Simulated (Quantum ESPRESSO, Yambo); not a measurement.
A convergence test on SiC (F-43m).

```cif
data_structure
_symmetry_space_group_name_H-M 'P 1'
_symmetry_Int_Tables_number 1
_cell_length_a 3.0816
_cell_length_b 3.0816
_cell_length_c 3.0816
_cell_angle_alpha 60.000
_cell_angle_beta 60.000
_cell_angle_gamma 60.000
_cell_volume 20.69
loop_
_atom_site_label
_atom_site_type_symbol
_atom_site_fract_x
_atom_site_fract_y
_atom_site_fract_z
_atom_site_occupancy
Si1 Si 0.00000 0.00000 0.00000 1
C2 C 0.25000 0.25000 0.25000 1
```

The cell and positions come from the Crystallography Open Database and are kept as given unless a step says otherwise.

Program: Yambo 5.3.0; PBE start, 4×4×4 mesh, Godby-Needs plasmon pole.

```tsv
bands	screening cutoff (eV)	gap on the mesh (eV)
65	210.9	2.026
248	210.9	2.135
65	353.7	2.032
```

Q: If the two steps added up, what gap would 248 bands at 353.7 eV give? Do they add up?

From the first row, the second adds +0.109 eV and the third +0.006 eV, so the sum predicts 2.026 +0.109 +0.006 = 2.141 eV. The run gave 2.155 eV, +0.014 eV from that. The steps nearly add up here.

Limits: not at the basis limit; coarse k mesh.

Wall times in the study that this comes from, which may hold more runs than are used here (PBE, SiC, 2 atoms, cutoff 74 Ry), all on 4 MPI ranks of Arm Neoverse V1, shared host:

| program | run | k-mesh | bands | wall time |
| --- | --- | --- | --- | --- |
| Quantum ESPRESSO's pw.x | SCF | 8×8×8 | – | 2.2 s |
| Quantum ESPRESSO's pw.x | states at fixed density | 4×4×4 | 248 | 9.5 s |

Each time is that of one step. Some steps read the files of earlier runs, which need not all be listed here.

[Paths, hosts, dates, memory and timing lines, banners, echoed tables and standing remarks are left out of the program output.]

[Logs are printed without paths, hosts, clocks, repeated set-up lines and the standing remarks that a program may print on its own settings, such as how far it seeks lower states.]

[Runs of the session that timed out or met a known fault of the program may be left out.]

[Hosts, paths, dates, database ids (printed as entryN), source tags and the programs' standing remarks are cut or masked in the printed files.]

[This study's Quantum ESPRESSO runs used version 7.5.]
